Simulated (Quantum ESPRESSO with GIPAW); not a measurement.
# AlN: NMR parameters from first principles

Aim: the magnetic shielding of every site in AlN.

Calculated with Quantum ESPRESSO with GIPAW 8.0dev (patched build); DFT, PBE, plane-wave PAW (pslibrary 1.0.0 recipes), scalar-relativistic, GIPAW; a patched development version of the program.

The database entry behind the starting cell differs from later determinations by our own check (inner coordinate u about 0.002 short), so it need not match the best structure at ambient conditions.

### 1. The structure

It takes space group P6_3mc (No. 186, hexagonal). Conventional cell: a = 3.113 Å, b = 3.113 Å, c = 4.981 Å, α = 90.00°, β = 90.00°, γ = 120.00°. Nearest to Al lie 4 N at 1.89 Å. Nearest to N lie 4 Al at 1.89 Å. Farther neighbours and most contacts between anions are not listed.

The cell is an entry of the Crystallography Open Database; it need not be the form that is stable at ambient conditions.

### 2. Self-consistent run

First the ground state. The response equations take the occupied wavefunctions as exact, so conv_thr is set much tighter than for an energy. No empty states are asked for: the response is solved without them. The mesh has a spacing of 0.32 Å⁻¹ at most. The PAW files were made with ld1.x from the pslibrary 1.0.0 recipes, with GIPAW reconstruction switched on.

scf.in

```
&control
  calculation = 'scf'
  prefix = 'x'
  outdir = './tmp/'
  pseudo_dir = './'
/
&system
  ibrav = 0
  nat = 4
  ntyp = 2
  ecutwfc = 55
  ecutrho = 340
  nbnd = 8
/
&electrons
  conv_thr = 1.0d-10
  mixing_beta = 0.7
  electron_maxstep = 100
/
ATOMIC_SPECIES
  Al 26.982 Al.pbe-n-kjpaw_psl.1.0.0-gipaw.UPF
  N 14.007 N.pbe-n-kjpaw_psl.1.0.0-gipaw.UPF
CELL_PARAMETERS angstrom
  3.11300000 0.00000000 0.00000000
  -1.55650000 2.69593708 0.00000000
  0.00000000 0.00000000 4.98100000
ATOMIC_POSITIONS crystal
  Al 0.66666667 0.33333333 0.50000000
  Al 0.33333333 0.66666667 0.00000000
  N 0.66666667 0.33333333 0.88000000
  N 0.33333333 0.66666667 0.38000000
K_POINTS automatic
  8 8 4 0 0 0
```

Run with:

```
$ mpirun -np 2 pw.x -nk 2 -in scf.in > scf.out
```

Log:

```text
using ibrav=0 with symmetry is DISCOURAGED, use correct ibrav instead

     bravais-lattice index     =            0
     lattice parameter (alat)  =       5.8827  a.u.
     unit-cell volume          =     282.0993 (a.u.)^3
     number of atoms/cell      =            4
     number of atomic types    =            2
     number of electrons       =        16.00
     number of Kohn-Sham states=            8
     kinetic-energy cutoff     =      55.0000  Ry
     charge density cutoff     =     340.0000  Ry
     scf convergence threshold =      1.0E-10
     mixing beta               =       0.7000
     number of iterations used =            8  plain     mixing
     Exchange-correlation= SLA-PW-PBX-PBC
                           (   1   4   3   4   0   0   0)
[...]
Al                3.00    26.98200     Al( 1.00)
     N                 5.00    14.00700     N ( 1.00)

     12 Sym. Ops. (no inversion) found ( 6 have fractional translation)
[...]
number of k points=    30
[...]
Dense  grid:    29911 G-vectors     FFT dimensions: (  36,  36,  60)

     Smooth grid:    15489 G-vectors     FFT dimensions: (  27,  27,  48)

     Check: negative core charge=   -0.000002

     Initial potential from superposition of free atoms

     starting charge      15.9954, renormalised to      16.0000
     Starting wfcs are   16 randomized atomic wfcs

     Self-consistent Calculation

     iteration #  1     ecut=    55.00 Ry     beta= 0.70
     Davidson diagonalization with overlap
     ethr =  1.00E-02,  avg # of iterations =  2.0

     total energy              =    -135.31276955 Ry
     estimated scf accuracy    <       1.22323129 Ry

     iteration #  2     ecut=    55.00 Ry     beta= 0.70
     Davidson diagonalization with overlap
     ethr =  7.65E-03,  avg # of iterations =  2.2

     total energy              =    -135.72995247 Ry
     estimated scf accuracy    <       0.79165413 Ry

     iteration #  3     ecut=    55.00 Ry     beta= 0.70
     Davidson diagonalization with overlap
     ethr =  4.95E-03,  avg # of iterations =  2.0

     total energy              =    -135.83824742 Ry
     estimated scf accuracy    <       0.01540763 Ry

[...]
total energy              =    -135.85033065 Ry
[...]
iteration # 16     ecut=    55.00 Ry     beta= 0.70
     Davidson diagonalization with overlap
     ethr =  1.34E-11,  avg # of iterations =  2.0

     total energy              =    -135.85033065 Ry
     estimated scf accuracy    <          3.7E-10 Ry

     iteration # 17     ecut=    55.00 Ry     beta= 0.70
     Davidson diagonalization with overlap
     ethr =  2.32E-12,  avg # of iterations =  2.2

     End of self-consistent calculation
     [one-electron energies left out]

!    total energy              =    -135.85033065 Ry
     total all-electron energy =     -1190.733469 Ry
     estimated scf accuracy    <          7.3E-12 Ry

     The total energy is the sum of the following terms:
     one-electron contribution =      -1.31222902 Ry
     hartree contribution      =      11.40883486 Ry
     xc contribution           =     -17.14225722 Ry
     ewald contribution        =     -43.48644829 Ry
     one-center paw contrib.   =     -85.31823099 Ry

     convergence has been achieved in  17 iterations
[...]
JOB DONE.
```

Wall time 59 s (2 MPI ranks of Arm Neoverse N1, shared host); peak memory 0.27 GiB.

It converged in 17 cycles to an estimated accuracy of 7e-12 Ry, on 30 irreducible k-points.

### 3. Magnetic response

A uniform field breaks periodicity, so gipaw.x applies it as a wave of small q and takes the limit. It solves for the first-order states, builds the induced current and gets the field at each nucleus by Biot–Savart; the PAW spheres add what the smooth waves miss near the nuclei. pawproj makes the reconstruction use the PAW data sets' own projectors.

nmr.in

```
&inputgipaw
  job = 'nmr'
  prefix = 'x'
  tmp_dir = './tmp/'
  restart_mode = 'from_scratch'
  verbosity = 'low'
  q_gipaw = 0.01
  spline_ps = .true.
  conv_threshold = 1.0d-14
  use_nmr_macroscopic_shape = .true.
  pawproj(1) = .true.
  pawproj(2) = .true.
/
```

Run with:

```
$ mpirun -np 2 gipaw.x -nk 2 -in nmr.in > nmr.out
```

Log:

```text
[banner, memory and clock lines left out]
[a note of our patched build left out]

     Parallelizing q-star over 1 images

     IMPORTANT: XC functional enforced from input :
     Exchange-correlation= PBE
                           (   1   4   3   4   0   0   0)
     Any further DFT definition will be discarded
     Please, verify this is what you really want

     Check: negative core charge=   -0.000002
[...]
WARNING: some symmetry operations do not permute x, y and z, so the susceptibility and the shape term are
     wrong: all shieldings move alike (in wurtzite BN nosym gave 13 and 6 ppm more at 3 and 6 points an axis).
     Run pw.x with nosym, and raise the mesh until the susceptibility stays

     alpha_pv=     30.3381 eV

     spline_ps is .false., expect some extrapolation errors

     q-space interpolation up to    66.00 Rydberg

     GIPAW job: nmr
     NMR macroscopic correction: yes
             0.6667          0.0000          0.0000
             0.0000          0.6667          0.0000
             0.0000          0.0000          0.6667
[...]
Computing the magnetic susceptibility     isolve=0    ethr=  0.1000E-13
     Starting from scratch
     k-point #    1 of    15      pool #  1    cpu time:       8.4
[...]
End of magnetic susceptibility calculation

     f-sum rule (1st term):
           -15.7205          0.0000          0.0000
             0.0000        -15.7205         -0.0000
             0.0000         -0.0000        -15.7145

     f-sum rule (2nd term):
            -0.2338         -0.0000         -0.0000
            -0.0000         -0.2338          0.0000
             0.0000          0.0000         -0.2354

     f-sum rule (should be   -15.9495):
           -15.9542         -0.0000         -0.0000
             0.0000        -15.9542         -0.0000
             0.0000         -0.0000        -15.9498

[... susceptibilities left out ...]
     Contributions to the NMR chemical shifts: -------------------------------

     Macroscopic shape contribution in ppm:                    6.52
             9.1942         -0.0000         -0.0000
            -0.0000          9.1942         -0.0000
            -0.0000         -0.0000          1.1623

     Core contribution in ppm:

     Atom  1  Al  pos: (  0.500000  0.288675  0.800032)  core sigma:         766.76
     Atom  2  Al  pos: ( -0.000000  0.577350  0.000000)  core sigma:         766.76
     Atom  3  N   pos: (  0.500000  0.288675  1.408057)  core sigma:         235.78
     Atom  4  N   pos: ( -0.000000  0.577350  0.608024)  core sigma:         235.78

     Bare contribution in ppm:

     Atom  1  Al  pos: (  0.500000  0.288675  0.800032)  bare sigma:         -20.69
[...]
Atom  2  Al  pos: ( -0.000000  0.577350  0.000000)  bare sigma:         -20.69
[...]
Atom  3  N   pos: (  0.500000  0.288675  1.408057)  bare sigma:           6.07
[...]
Atom  4  N   pos: ( -0.000000  0.577350  0.608024)  bare sigma:           6.07
[...]
Diamagnetic contribution in ppm:

     Atom  1  Al  pos: (  0.500000  0.288675  0.800032)  dia sigma:           2.50
[...]
Atom  2  Al  pos: ( -0.000000  0.577350  0.000000)  dia sigma:           2.50
[...]
Atom  3  N   pos: (  0.500000  0.288675  1.408057)  dia sigma:           6.68
[...]
Atom  4  N   pos: ( -0.000000  0.577350  0.608024)  dia sigma:           6.68
[...]
Paramagnetic contribution in ppm:

     Atom  1  Al  pos: (  0.500000  0.288675  0.800032)  para sigma:        -305.97
[...]
Atom  2  Al  pos: ( -0.000000  0.577350  0.000000)  para sigma:        -305.97
[...]
Atom  3  N   pos: (  0.500000  0.288675  1.408057)  para sigma:         -80.10
[...]
Atom  4  N   pos: ( -0.000000  0.577350  0.608024)  para sigma:         -80.10
[...]
Paramagnetic US occ-occ contribution in ppm:

     Atom  1  Al  pos: (  0.500000  0.288675  0.800032)  para_oo sigma:          -1.50
[...]
Atom  2  Al  pos: ( -0.000000  0.577350  0.000000)  para_oo sigma:          -1.50
[...]
Atom  3  N   pos: (  0.500000  0.288675  1.408057)  para_oo sigma:          -0.51
[...]
Atom  4  N   pos: ( -0.000000  0.577350  0.608024)  para_oo sigma:          -0.51
[...]
Paramagnetic US L_R Q_R contribution in ppm:

     Atom  1  Al  pos: (  0.500000  0.288675  0.800032)  para_lq sigma:           1.72
[...]
Atom  2  Al  pos: ( -0.000000  0.577350  0.000000)  para_lq sigma:           1.72
[...]
Atom  3  N   pos: (  0.500000  0.288675  1.408057)  para_lq sigma:         -51.40
[...]
Atom  4  N   pos: ( -0.000000  0.577350  0.608024)  para_lq sigma:         -51.40
[...]
Total NMR chemical shifts in ppm: ---------------------------------------
     (adopting the Simpson convention for anisotropy and asymmetry)-----------

     Atom  1  Al  pos: (  0.500000  0.288675  0.800032)  Total sigma:         449.34
           456.3625          0.0000         -0.0000
             0.0000        456.3625          0.0000
            -0.0000          0.0000        435.2972

     Al      1    anisotropy:    -21.07    eta:    0.0000
[...]
Atom  2  Al  pos: ( -0.000000  0.577350  0.000000)  Total sigma:         449.34
[... its tensor is left out ...]
     Atom  3  N   pos: (  0.500000  0.288675  1.408057)  Total sigma:         123.02
           122.6902         -0.0000         -0.0000
            -0.0000        122.6902          0.0000
            -0.0000          0.0000        123.6897

     N       3    anisotropy:      1.00    eta:    0.0000
[...]
Atom  4  N   pos: ( -0.000000  0.577350  0.608024)  Total sigma:         123.02
[... its tensor is left out ...]
```

The job ended after 3.4 min (2 MPI ranks; peak memory 0.18 GiB).

The f-sum rule is met to 0.0047 of 15.9 (0.03 %). Converged shieldings require that this miss be small, but a small miss does not prove them. gipaw.x warns that with these symmetry operations the susceptibility and the shape term are unreliable; the other terms are not touched.

From the symmetric part of each tensor, with principal values σ11 ≤ σ22 ≤ σ33: σ_iso is their mean, the span is σ33 − σ11 and the skew 3(σ_iso − σ22)/span. (gipaw.x prints an anisotropy in another convention.)

```tsv
site	atom no.	atoms in cell	σ_iso (ppm)	span (ppm)	skew
Al	1	2	442.8	13.0	-1.00
N	3	2	116.5	9.0	1.00
```

The printed totals hold a macroscopic shape term of 6.5 ppm, which is taken off the shieldings here and below (some reference lines add a sphere's term back, as they say). It is the term of a spherical sample, from the valence susceptibility, a rough estimate, since the susceptibility converges slowly and lacks part of the PAW terms, above all in hexagonal and trigonal cells. Differences within the crystal don't depend on it, but shieldings of different compounds can't be compared to better than a few ppm without it.

An axis of order three or more runs through Al and N, so two principal values coincide and the skew is ±1. In this run the largest span is that of Al (site symmetry 3m), with principal values 434.1, 447.2 and 447.2 ppm.

How the isotropic values are made up (ppm). The core part is that of the free atom's core; bare is the current of the smooth valence states; the last two are what the PAW spheres add to the diamagnetic and the paramagnetic current:

```tsv
site	core	bare	reconstruction, dia	reconstruction, para
Al	766.8	-20.7	2.5	-305.7
N	235.8	6.1	6.7	-132.0
```

27Al also has a quadrupolar coupling here. It is not given: on PAW files the efg job of this gipaw.x leaves out the augmentation charge of neighbouring atoms and can miss by tens of per cent.

### 4. NMR parameters by site

Covalently bonded atoms count as neighbours within 1.18 times the sum of their radii. Otherwise a cation's neighbours lie within 1.2 times its shortest bond (1.3 for large cations, each anion's radius taken off where they differ), and an anion's are the cations that count it.

```tsv
site	atom no.	atoms in cell	surroundings	bonds (Å)	σ_iso (ppm)
Al	1	2	AlN4	1.894	442.8
N	3	2	bound to Al4	1.894	116.5
```

### 5. Cost against result

Each row names what was changed: another cell volume at fixed fractional coordinates shows the pull of bond length; another file of one element tests how much hangs on the way the file is built; another functional shows how far the paramagnetic term hangs on the exchange-correlation form; another mesh tests the sampling of the zone.

Changes of σ_iso (ppm) against the run above (PBE, cutoffs 55 and 340 Ry, mesh 8×8×4, 7.3 min). Times are CPU times of pw.x and gipaw.x together, on 2 MPI ranks of Arm Neoverse N1, shared host; on a shared host they are rough.

```tsv
run	CPU time	f-sum miss	Al	N
volume × 1.040	7.5 min	0.0053	+1.3	-5.0
file Al.pbe-nl-kjpaw	5.9 min	0.0047	+1.0	+0.1
revPBE	7 min	0.0045	+6.7	+4.6
mesh 10×10×6	12 min	1.0e-3	+0.3	+1.2
```

The largest move is +6.7 ppm, on Al, from revPBE.

### 6. A bad input

For contrast, the same job on a spoilt input.

nmr.in, as its differences from that of step 3:

```diff
@@ -1,3 +1,3 @@
 &inputgipaw
-  job = 'nmr'
+  job = 'magres'
   prefix = 'x'
```

Log:

```text
[a note of our patched build left out]

     Parallelizing q-star over 1 images

     IMPORTANT: XC functional enforced from input :
     Exchange-correlation= PBE
                           (   1   4   3   4   0   0   0)
     Any further DFT definition will be discarded
     Please, verify this is what you really want

     Check: negative core charge=   -0.000002
[...]
alpha_pv=     30.3381 eV

     spline_ps is .false., expect some extrapolation errors

     q-space interpolation up to    66.00 Rydberg

     GIPAW job: magres

     Error in routine gipaw_main:
     wrong or undefined job in input

     stopping ...
```

It took 7.6 s on 2 MPI ranks; peak memory 0.18 GiB.

The program stopped with an error: Error in routine gipaw_main: wrong or undefined job in input. The fault: an unknown job. 

### 7. What came out

```yaml
27al_shielding_without_shape_term: 442.8 ppm
15n_shielding_without_shape_term: 116.5 ppm
```

**Reading.** 27Al has one site (AlN4), with isotropic shielding 442.8 ppm (shape term left out). A shift needs a reference, δ = σ_ref − σ, fixed on measured compounds; for 27Al of this kind at this level too few were at hand, or they scattered too widely about a line, so none is given. Going to mesh 10×10×6 changes no isotropic shielding by more than 1.3 ppm, a first measure of the error left in that respect. A higher cutoff was not carried through on these files. The largest change with the functional is 6.7 ppm in absolute shielding; part of that drops out once each functional has its own reference line. This build of gipaw.x prints that it is not audited and that its numbers are no references by themselves. It also reports spline_ps as false although the input sets it; why was not traced.

[Banner, clock, file and message-heading lines were taken out of the pw.x and gipaw.x logs.]

[Logs are printed without paths, hosts, clocks, repeated set-up lines and the standing remarks that a program may print on its own settings, such as how far it seeks lower states.]

[Hosts, paths, dates, database ids (printed as entryN), source tags and the programs' standing remarks are cut or masked in the printed files.]

[Where no reference line passes its bar on scatter, no shift is given, so a measured shift of this compound may stand uncompared.]
